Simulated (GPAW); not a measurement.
**Magnetic state of SmS from several starts**

Aim: find out whether SmS carries moments, and which collinear order costs least.

Method: PBE with U = 6 eV on Sm f; plane waves with GPAW's PAW setups, scalar-relativistic, in GPAW 26.7.0.

The database entry behind the starting cell differs from later determinations by our own check (inexact against later determinations), so it need not match the best structure at ambient conditions.

**1. The starting structure**

Symmetry: Fm-3m, No. 225, cubic system. The conventional cell has a = 5.880 Å, b = 5.880 Å, c = 5.880 Å, α = 90.00°, β = 90.00°, γ = 90.00°. Sm has 6 S at 2.94 Å nearest. Nearest to S lie 6 Sm at 2.94 Å. Farther neighbours and most contacts between anions are not listed.

Structure file:

```
Sm S
1.0
     0.00000    2.94000    2.94000
     2.94000    0.00000    2.94000
     2.94000    2.94000    0.00000
Sm S
1 1
Direct
  0.50000 0.50000 0.50000
  0.00000 0.00000 0.00000
```

**2. Start 1: ferro +**

Parallel moments need no larger cell; this start tests for a ferromagnetic state only. A Hubbard U of customary size acts on the open shell; it was not fitted to this crystal.

order1.py

```python
import json
import numpy as np
from ase import Atoms
from ase.parallel import paropen, parprint
from gpaw import GPAW

atoms = Atoms(['Sm', 'S'],
    cell=[[0.0, 2.94, 2.94],
         [2.94, 0.0, 2.94],
         [2.94, 2.94, 0.0]],
    scaled_positions=[[0.5, 0.5, 0.5],
         [0.0, 0.0, 0.0]],
    pbc=True,
    magmoms=[5.0, 0.0])
atoms.calc = GPAW(mode={'name': 'pw', 'ecut': 700},
    xc='PBE',
    kpts={'size': (8, 8, 8), 'gamma': True},
    occupations={'name': 'fermi-dirac', 'width': 0.1},
    convergence={'density': 1e-05, 'energy': 1e-05},
    maxiter=200,
    setups={'Sm': ':f,6.0'},
    symmetry={'tolerance': 1e-4},
    txt='order1.txt')
e = atoms.get_potential_energy(force_consistent=True)
res = {'free_energy': e, 'energy_sigma0': atoms.get_potential_energy(), 'fermi_energy': atoms.calc.get_fermi_level()}
res['moments'] = atoms.get_magnetic_moments().tolist()
res['total'] = atoms.get_magnetic_moment()
parprint('site moments (muB):', np.round(res['moments'], 3))
parprint(f"total moment: {res['total']:.3f} muB")
parprint(f'free energy: {e:.6f} eV')
atoms.calc.write('order1.gpw')
with paropen('results.json', 'w') as f:
    json.dump(res, f)
```

Launch:

```sh
$ OMP_NUM_THREADS=1 mpirun -n 4 gpaw python order1.py > order1.log
```

Output:

```text
site moments (muB): [ 5.618 -0.06 ]
total moment: 5.939 muB
free energy: -14.316254 eV

--- order1.txt ---
Input parameters:
  mode=PW(ecut=700),
  convergence={'density': 1e-05, 'energy': 1e-05},
  kpts=MonkhorstPack(size=(8, 8, 8), gamma=True),
  maxiter=200,
  occupations=Occupations(name='fermi-dirac', width=0.1),
  setups={'Sm': ':f,6.0'},
  symmetry=Symmetry(tolerance=0.0001),
  xc=XC(name='PBE')

Diagonalizing LCAO Hamiltonian
Converting LCAO to pw mode

                Sm

       S

Atoms  # Å, Bohr magnetons
|   | symbol |        x |        y |        z |    initial magnetic moments |
|---|--------|----------|----------|----------|-----------------------------|
| 0 |     Sm | 2.940000 | 2.940000 | 2.940000 | ( 0.0000,  0.0000,  5.0000) |
| 1 |      S | 0.000000 | 0.000000 | 0.000000 | ( 0.0000,  0.0000,  0.0000) |

Unit cell  # Å
| periodic |        x |        y |        z |  lengths |    angles |
|----------|----------|----------|----------|----------|-----------|
|      yes | 0.000000 | 2.940000 | 2.940000 | 4.157788 | 60.000000 |
|      yes | 2.940000 | 0.000000 | 2.940000 | 4.157788 | 60.000000 |
|      yes | 2.940000 | 2.940000 | 0.000000 | 4.157788 | 60.000000 |

Number of symmetries: 48

BZ-sampling:
  Number of BZ points: 512
  Number of IBZ points: 29

  Monkhorst-Pack size: [8, 8, 8]
  Monkhorst-Pack shift: [0.0625, 0.0625, 0.0625]

K-points  # in reciprocal-cell coordinates
|     |                                coordinates |     weight |
|-----|--------------------------------------------|------------|
|   0 | (  0.00000000,   0.00000000,   0.00000000) | 0.00195312 |
|   1 | (  0.12500000,   0.12500000,   0.00000000) | 0.01171875 |
|   2 | (  0.12500000,   0.12500000,   0.12500000) | 0.01562500 |
|   3 | (  0.25000000,   0.12500000,   0.12500000) | 0.02343750 |
|   4 | (  0.25000000,   0.25000000,   0.00000000) | 0.01171875 |
|   5 | (  0.25000000,   0.25000000,   0.12500000) | 0.04687500 |
|   6 | (  0.25000000,   0.25000000,   0.25000000) | 0.01562500 |
|   7 | (  0.37500000,   0.25000000,  -0.37500000) | 0.04687500 |
|   8 | (  0.37500000,   0.25000000,   0.12500000) | 0.04687500 |
|   9 | (  0.37500000,   0.25000000,   0.25000000) | 0.04687500 |
| ... |                                            |            |
|  28 | (  0.50000000,   0.50000000,   0.50000000) | 0.00781250 |

Plane wave coefficients: 2162
Cutoff: 700.0 eV

Spin-components: 2 (collinear spins)
Bands:           21
Projectors:      13
Spin-degeneracy: 1
Datatype:        complex128

Parallelization:
  kpt:    4
  domain: 1
  band:   1

Density:
  Valence electrons: 22.0
  Components: 2
  Grid points: [27 27 27]
  Charge: 0.0  # |e|

Potential:
  Grid points: [27 27 27]

species:
  Sm:
    name:    Samarium
    Z:       62.0
    valence: 16
    core:    46
    charge:  0.0  # [|e|]
    Hubbard: {U: 6.0,  # eV
              l: 3,
              scale: True}
    compensation charges:
      type: gauss
      rc: 0.35  # [Å]
      lmax: 2
    cutoffs:
      filter: 1.17  # [Å]
      core: 1.94  # [Å]
    projectors
    | kind |    occ | energy [eV] | rcut [Å] |
    |------|--------|-------------|----------|
    |   5s |  2.000 |     -43.270 |    1.164 |
    |   6s |  2.000 |      -3.583 |    1.164 |
    |   5p |  6.000 |     -23.232 |    1.164 |
    |   6p |  0.000 |      -1.208 |    1.164 |
    |   5d |  0.000 |      -1.682 |    1.164 |
    |   4f |  6.000 |      -2.465 |    1.164 |
    |    d |        |      25.529 |    1.164 |
    |    f |        |      24.746 |    1.164 |

    Using partial waves for Sm as LCAO basis

  S:
    name:    Sulfur
    Z:       16.0
    valence: 6
    core:    10
    charge:  0.0  # [|e|]
    compensation charges:
      type: gauss
      rc: 0.24  # [Å]
      lmax: 2
    cutoffs:
      filter: 1.77  # [Å]
      core: 1.66  # [Å]
    projectors
    | kind |    occ | energy [eV] | rcut [Å] |
    |------|--------|-------------|----------|
    |   3s |  2.000 |     -17.254 |    0.974 |
    |   3p |  4.000 |      -7.008 |    0.979 |
    |    s |        |       9.957 |    0.974 |
    |    p |        |      20.203 |    0.979 |
    |    d |        |       0.000 |    0.900 |

    Using partial waves for S as LCAO basis

Reference energy: -294595.389615  # eV

eigensolver:
  PPCG
  Converge bands: occupied
  niter=2

density mixing:
  MSR1-Mixer
  Pratt-step length: 0.05
  Maximum mixing coefficient: 0.75
  Old densities: 10
  SVD Regularization: 0.005
  Good broyden scale: 1.0
  Trust region scale: 1.0
  Backstep threshold: 4.0
  History deletion threshold: 6.0
  Fourier metric: weight=20.0, sigma=0.015

occupation numbers:
  Fermi-Dirac:
    width: 0.1000  # eV

poisson solver:
  ecut: 5600.0  # eV

xc functional:
  name: PBE with 2 nearest neighbor stencil

convergence criteria:
- Maximum integral of absolute [dens]ity change: 1e-05 electrons / valence electron
- Maximum [total energy] change in last 3 cyles: 1e-05 eV / valence electron
- Maximum integral of absolute [eigenst]ate change: 4e-08 eV^2 / valence electron
maximum number of iterations: 200

SCF iterations
|iter     |      energy | eigst |  dens |  magmom |
|---------|-------------|-------|-------|---------|
|iter:   1|       0s |  -13.799823 | -0.35 |       |  +5.0078|
|iter:   2|       2s |  -13.462458 | -1.69 | -1.01 |  +5.0369|
|iter:   3|       4s |  -13.393897 | -1.42 | -1.04 |  +5.2955|
|iter:   4|       5s |  -13.637006 | -2.47 | -1.20 |  +5.6564|
|iter:   5|       7s |  -14.036746 | -1.96 | -1.46 |  +5.9199|
|iter:   6|       8s |  -14.203576 | -2.11 | -1.95 |  +6.0008|
|iter:   7|      10s |  -14.223448 | -3.16 | -1.83 |  +5.9936|
|iter:   8|      12s |  -14.224107 | -2.80 | -1.83 |  +5.9603|
|iter:   9|      13s |  -14.226625 | -3.00 | -2.31 |  +5.9470|
|iter:  10|      15s |  -14.226633 | -4.22 | -2.81 |  +5.9395|
|iter:  11|      16s |  -14.226676c| -5.12 | -3.65 |  +5.9395|
|iter:  12|      18s |  -14.226679c| -6.76 | -4.09 |  +5.9391|
|iter:  13|      19s |  -14.226679c| -7.46c| -4.58 |  +5.9392|
|iter:  14|      21s |  -14.226680c| -8.45c| -5.10c|  +5.9392|

Converged in 14 steps
Energy contributions relative to reference atoms: (reference = -294595.389615)

Energy contributions:
  Kinetic:          20.705468
  Coulomb:         -18.988961
  Zero:              0.085196
  External:          0.000000
  Xc:              -15.938808
  Entropy:          -0.179148
  Spinorbit:         0.000000
  ----------------------------
  Free energy:     -14.316254
  Extrapolated:    -14.226680

dipole moment: (-18.830833, -18.830833, -18.830833)  # |e|*Ang

Total magnetic moment: (0.000000, 0.000000, 5.939164)

Local magnetic moments
|        x |        y |         z |
|----------|----------|-----------|
| 0.000000 | 0.000000 |  5.618495 |  # Sm   0
| 0.000000 | 0.000000 | -0.060014 |  # S    1

Fermi level: 8.681
Eigenvalues  # (at kpt = [0.000, 0.000, 0.000])
| band index |      eig [eV] | occ [0-1] |      eig [eV] | occ [0-1] |
|------------|---------------|-----------|---------------|-----------|
|          0 |       -30.927 |     1.000 |       -28.281 |     1.000 |
|        ... |               |           |               |           |
|          2 |       -10.561 |     1.000 |        -8.577 |     1.000 |
|          3 |       -10.561 |     1.000 |        -8.577 |     1.000 |
|          4 |        -4.933 |     1.000 |        -4.927 |     1.000 |
|          5 |         5.837 |     1.000 |         6.040 |     1.000 |
|          6 |         5.837 |     1.000 |         6.040 |     1.000 |
|          7 |         5.837 |     1.000 |         6.040 |     1.000 |
|          8 |         5.936 |     1.000 |        10.377 |     0.000 |
|          9 |         6.252 |     1.000 |        10.389 |     0.000 |
|         10 |         6.252 |     1.000 |        10.389 |     0.000 |
|         11 |         6.252 |     1.000 |        10.389 |     0.000 |
|         12 |         9.045 |     0.026 |        11.261 |     0.000 |
|         13 |         9.045 |     0.026 |        11.261 |     0.000 |
|         14 |         9.045 |     0.026 |        14.664 |     0.000 |
|         15 |         9.703 |     0.000 |        16.236 |     0.000 |
|         16 |         9.703 |     0.000 |        16.236 |     0.000 |
|         17 |         9.703 |     0.000 |        16.236 |     0.000 |
|        ... |               |           |               |           |
|         20 |        10.636 |     0.000 |        16.449 |     0.000 |

No gap
No difference between direct/indirect transitions
```

Elapsed: 26 s, on 4 MPI ranks of Arm Neoverse V2, shared host; peak memory 0.9 GiB; 1.7 min of CPU time.

Numbers from this step:

| Quantity | Value |
| --- | --- |
| magnetization | 5.939 μB |
| final state | ferromagnetic |
| largest moment | 5.619 μB |

After 14 cycles the largest moment stands at 5.62 μB.

**3. Order 2, typed as antiferro q=(0,0,1/2) +-**

Another pattern of signs weighs the neighbour shells otherwise.

This order needs a doubled cell of 4 atoms. Its mesh is chosen so that both cells sample the same points.

order2.py

```python
import json
import numpy as np
from ase import Atoms
from ase.parallel import paropen, parprint
from gpaw import GPAW

atoms = Atoms(['Sm', 'Sm', 'S', 'S'],
    cell=[[0.0, 2.94, 2.94],
         [2.94, 0.0, 2.94],
         [5.88, 5.88, 0.0]],
    scaled_positions=[[0.5, 0.5, 0.25],
         [0.5, 0.5, 0.75],
         [0.0, 0.0, 0.0],
         [0.0, 0.0, 0.5]],
    pbc=True,
    magmoms=[5.0, -5.0, 0.0, 0.0])
atoms.calc = GPAW(mode={'name': 'pw', 'ecut': 700},
    xc='PBE',
    kpts={'size': (8, 8, 4), 'gamma': True},
    occupations={'name': 'fermi-dirac', 'width': 0.1},
    convergence={'density': 1e-05, 'energy': 1e-05},
    maxiter=200,
    setups={'Sm': ':f,6.0'},
    symmetry={'tolerance': 1e-4},
    txt='order2.txt')
e = atoms.get_potential_energy(force_consistent=True)
res = {'free_energy': e, 'energy_sigma0': atoms.get_potential_energy(), 'fermi_energy': atoms.calc.get_fermi_level()}
res['moments'] = atoms.get_magnetic_moments().tolist()
res['total'] = atoms.get_magnetic_moment()
parprint('site moments (muB):', np.round(res['moments'], 3))
parprint(f"total moment: {res['total']:.3f} muB")
parprint(f'free energy: {e:.6f} eV')
atoms.calc.write('order2.gpw')
with paropen('results.json', 'w') as f:
    json.dump(res, f)
```

Launch:

```sh
$ OMP_NUM_THREADS=1 mpirun -n 4 gpaw python order2.py > order2.log
```

Output:

```text
Input parameters:
  mode=PW(ecut=700),
  convergence={'density': 1e-05, 'energy': 1e-05},
  kpts=MonkhorstPack(size=(8, 8, 4), gamma=True),
  maxiter=200,
  occupations=Occupations(name='fermi-dirac', width=0.1),
  setups={'Sm': ':f,6.0'},
  symmetry=Symmetry(tolerance=0.0001),
  xc=XC(name='PBE')

Diagonalizing LCAO Hamiltonian
Converting LCAO to pw mode

                         Sm

                Sm

                S

       S

Atoms  # Å, Bohr magnetons
|   | symbol |        x |        y |        z |    initial magnetic moments |
|---|--------|----------|----------|----------|-----------------------------|
| 0 |     Sm | 2.940000 | 2.940000 | 2.940000 | ( 0.0000,  0.0000,  5.0000) |
| 1 |     Sm | 5.880000 | 5.880000 | 2.940000 | ( 0.0000,  0.0000, -5.0000) |
| 2 |      S | 0.000000 | 0.000000 | 0.000000 | ( 0.0000,  0.0000,  0.0000) |
| 3 |      S | 2.940000 | 2.940000 | 0.000000 | ( 0.0000,  0.0000,  0.0000) |

Number of symmetries: 2

BZ-sampling:
  Number of BZ points: 256
  Number of IBZ points: 78

  Monkhorst-Pack size: [8, 8, 4]
  Monkhorst-Pack shift: [0.0625, 0.0625, 0.125]

Plane wave coefficients: 4308
Cutoff: 700.0 eV

Spin-components: 2 (collinear spins)
Bands:           31
Projectors:      26
Spin-degeneracy: 1
Datatype:        complex128

Parallelization:
  kpt:    4
  domain: 1
  band:   1

Density:
  Valence electrons: 44.0
  Components: 2
  Grid points: [27 27 54]
  Charge: 0.0  # |e|

Potential:
  Grid points: [27 27 54]

[... setups left out ...]
Reference energy: -589190.779230  # eV

convergence criteria:
- Maximum integral of absolute [dens]ity change: 1e-05 electrons / valence electron
- Maximum [total energy] change in last 3 cyles: 1e-05 eV / valence electron
- Maximum integral of absolute [eigenst]ate change: 4e-08 eV^2 / valence electron
maximum number of iterations: 200

SCF iterations
|iter     |      energy | eigst |  dens |  magmom |
|---------|-------------|-------|-------|---------|
|iter:   1|       0s |  -27.525853 | +0.53 |       |  +0.0000|
|iter:   2|      11s |  -26.841197 | -0.94 | -1.04 |  -0.0000|
|iter:   3|      21s |  -26.684010 | -0.67 | -1.06 |  +0.0000|
|iter:   4|      32s |  -27.149563 | -1.66 | -1.20 |  -0.0000|
|iter:   5|      42s |  -28.417038 | -1.85 | -1.41 |  +0.0000|
|iter:   6|      53s |  -29.758307 | -1.53 | -1.75 |  -0.0000|
[...]
[... 29 iterations left out ...]
[...]
|iter:  46|     469s |  -30.028929 | -4.53 | -3.08 |  +0.0007|
|iter:  47|     479s |  -30.030366 | -4.91 | -3.10 |  +0.0007|
|iter:  48|     490s |  -30.030863 | -5.35 | -3.08 |  +0.0007|
|iter:  49|     500s |  -30.035146 | -4.07 | -3.11 |  +0.0006|
```

It took 8.7 min on 4 MPI ranks; peak memory 1.5 GiB.

The run was cut off at its time limit.

It was cut off while still iterating. More time helps where the residual falls; where it has stalled, the mixing must change.

**4. Order 3, typed as antiferro q=(0,1/2,1/2) +-**

Reversing part of the moments tests the sign of the couplings between them.

The cell is doubled to 4 atoms to hold this order. Its mesh is chosen so that both cells sample the same points.

order3.py is the script of step 3 with these lines changed:

```diff
@@ -8,8 +8,8 @@
     cell=[[0.0, 2.94, 2.94],
-         [2.94, 0.0, 2.94],
-         [5.88, 5.88, 0.0]],
-    scaled_positions=[[0.5, 0.5, 0.25],
-         [0.5, 0.5, 0.75],
+         [5.88, 0.0, 5.88],
+         [5.88, 2.94, 2.94]],
+    scaled_positions=[[0.5, 0.0, 0.5],
+         [0.5, 0.5, 0.5],
          [0.0, 0.0, 0.0],
-         [0.0, 0.0, 0.5]],
+         [0.0, 0.5, 0.0]],
     pbc=True,
@@ -18,3 +18,3 @@
     xc='PBE',
-    kpts={'size': (8, 8, 4), 'gamma': True},
+    kpts={'size': (8, 4, 8), 'gamma': True},
     occupations={'name': 'fermi-dirac', 'width': 0.1},
@@ -24,3 +24,3 @@
     symmetry={'tolerance': 1e-4},
-    txt='order2.txt')
+    txt='order3.txt')
 e = atoms.get_potential_energy(force_consistent=True)
@@ -32,3 +32,3 @@
 parprint(f'free energy: {e:.6f} eV')
-atoms.calc.write('order2.gpw')
+atoms.calc.write('order3.gpw')
 with paropen('results.json', 'w') as f:
```

Launch:

```sh
$ OMP_NUM_THREADS=1 mpirun -n 4 gpaw python order3.py > order3.log
```

Output:

```text
UserWarning: The angles between your unit-cell vectors are 30.0, 54.7 and 60.0 degrees.  Results may be wrong!  Please Niggli-reduce your unit-cell so that the angles are closer to 90 degrees:

  from ase.build import niggli_reduce
  niggli_reduce(atoms)

[...]
|         17 |         6.990 |     1.000 |         6.990 |     1.000 |
|         18 |         7.070 |     1.000 |         7.070 |     1.000 |
[...]
|         27 |        10.932 |     0.000 |        10.932 |     0.000 |
|         28 |        11.118 |     0.000 |        11.118 |     0.000 |
|         29 |        12.460 |     0.000 |        12.460 |     0.000 |
|         30 |        12.746 |     0.000 |        12.746 |     0.000 |

No gap
No difference between direct/indirect transitions

[key lines of the parts left out:]
Free energy:     -31.129589
Converged in 16 steps
dipole moment: (-89.688493, -37.662553, -89.688493)  # |e|*Ang
Fermi level: 8.353
```

It took 9 min on 4 MPI ranks; peak memory 2.9 GiB; 36 min of CPU time.

The program warns that the cell vectors are strongly skewed. A reduced cell would be the safer input.

Spin moment in the augmentation sphere by atom:

```csv
atom,spin moment in the augmentation sphere (μB)
Sm1,5.72
Sm2,-5.72
S3,0.02
S4,-0.02
```

This step gave:

```yaml
magnetization: 0 μB
final_state: antiferromagnetic
```

It lies 1249 meV a seeded atom under the first start, and its largest moment is 5.72 μB against 5.62 μB.

**5. Start 4: no spin polarisation**

This run holds no moments, which gives a state to set the others against.

nospin.py

```python
import json
import numpy as np
from ase import Atoms
from ase.parallel import paropen, parprint
from gpaw import GPAW

atoms = Atoms(['Sm', 'S'],
    cell=[[0.0, 2.94, 2.94],
         [2.94, 0.0, 2.94],
         [2.94, 2.94, 0.0]],
    scaled_positions=[[0.5, 0.5, 0.5],
         [0.0, 0.0, 0.0]],
    pbc=True)
atoms.calc = GPAW(mode={'name': 'pw', 'ecut': 700},
    xc='PBE',
    kpts={'size': (8, 8, 8), 'gamma': True},
    occupations={'name': 'fermi-dirac', 'width': 0.1},
    convergence={'density': 1e-05, 'energy': 1e-05},
    maxiter=200,
    setups={'Sm': ':f,6.0'},
    symmetry={'tolerance': 1e-4},
    txt='nospin.txt')
e = atoms.get_potential_energy(force_consistent=True)
res = {'free_energy': e, 'energy_sigma0': atoms.get_potential_energy(), 'fermi_energy': atoms.calc.get_fermi_level()}
parprint(f'free energy: {e:.6f} eV')
atoms.calc.write('nospin.gpw')
with paropen('results.json', 'w') as f:
    json.dump(res, f)
```

Launch:

```sh
$ OMP_NUM_THREADS=1 mpirun -n 4 gpaw python nospin.py > nospin.log
```

Output:

```text
free energy: -8.063667 eV

--- nospin.txt ---
Input parameters:
  mode=PW(ecut=700),
  convergence={'density': 1e-05, 'energy': 1e-05},
  kpts=MonkhorstPack(size=(8, 8, 8), gamma=True),
  maxiter=200,
  occupations=Occupations(name='fermi-dirac', width=0.1),
  setups={'Sm': ':f,6.0'},
  symmetry=Symmetry(tolerance=0.0001),
  xc=XC(name='PBE')

Diagonalizing LCAO Hamiltonian
Converting LCAO to pw mode

[...]
|          0 |       -29.960 |     2.000 |
|        ... |               |           |
|          3 |        -9.805 |     2.000 |
|          4 |        -4.930 |     2.000 |
|          5 |         6.017 |     2.000 |
|          6 |         6.017 |     2.000 |
[...]
|         14 |        10.085 |     0.000 |
|         15 |        12.813 |     0.000 |
|         16 |        13.273 |     0.000 |
|         17 |        13.273 |     0.000 |

No gap
No difference between direct/indirect transitions

[key lines of the parts left out:]
Free energy:      -8.063667
Converged in 18 steps
dipole moment: (-18.830465, -18.830465, -18.830465)  # |e|*Ang
Fermi level: 8.700
```

It took 16 s on 4 MPI ranks; peak memory 0.82 GiB.

This step gave:

- final state: non-magnetic (no spin polarisation)

It lies 6253 meV a seeded atom over the first start.

**6. The states side by side**

These are free energies at a smearing of 0.1 eV, so its entropy term is in the differences. They are divided by the number of seeded atoms, so that cells of unlike size compare. Wavevectors q in the names are fractions of the reciprocal vectors of the first run's cell.

Orders:

```csv
start,final state,typed order kept,energy over the lowest (meV a seeded atom),largest site moment (μB),net moment (μB a primitive cell),mesh matched,CPU time (s)
ferro +,ferromagnetic,yes,1249,5.619,5.939,yes,101.8
"antiferro q=(0,1/2,1/2) +-",antiferromagnetic,yes,0,5.717,0,yes,2163
no spin polarisation,non-magnetic,-,7501,0,0,yes,63.27
```

**7. What came out**

```
moments, largest by run : 5.62, 5.72, 0 μB
spread of the energies  : 7501 meV a seeded atom
```

No order can be named lowest. Under a U these runs may have ended in unlike orbital states: their energies lie far apart for exchange between like ions, or the runs differ in kind. The occupations were not compared, so the differences can't be taken as exchange energies. Open f shells have many stationary orbital fillings, so the state need not be the lowest, and spin-only moments miss the orbital part. Spin–orbit coupling, which these energies lack, is strong in these shells and can change the state in kind.

[Logs and program files are shortened in this print: banners, set-up blocks, solver, clock and traceback lines can be left out without a mark of their own.]

[Logs are printed without paths, hosts, clocks, repeated set-up lines and the standing remarks that a program may print on its own settings, such as how far it seeks lower states.]

[Hosts, paths, dates, database ids (printed as entryN), source tags and the programs' standing remarks are cut or masked in the printed files.]

[Where a cell is said to come from a database of computed structures, the database is the Materials Project.]
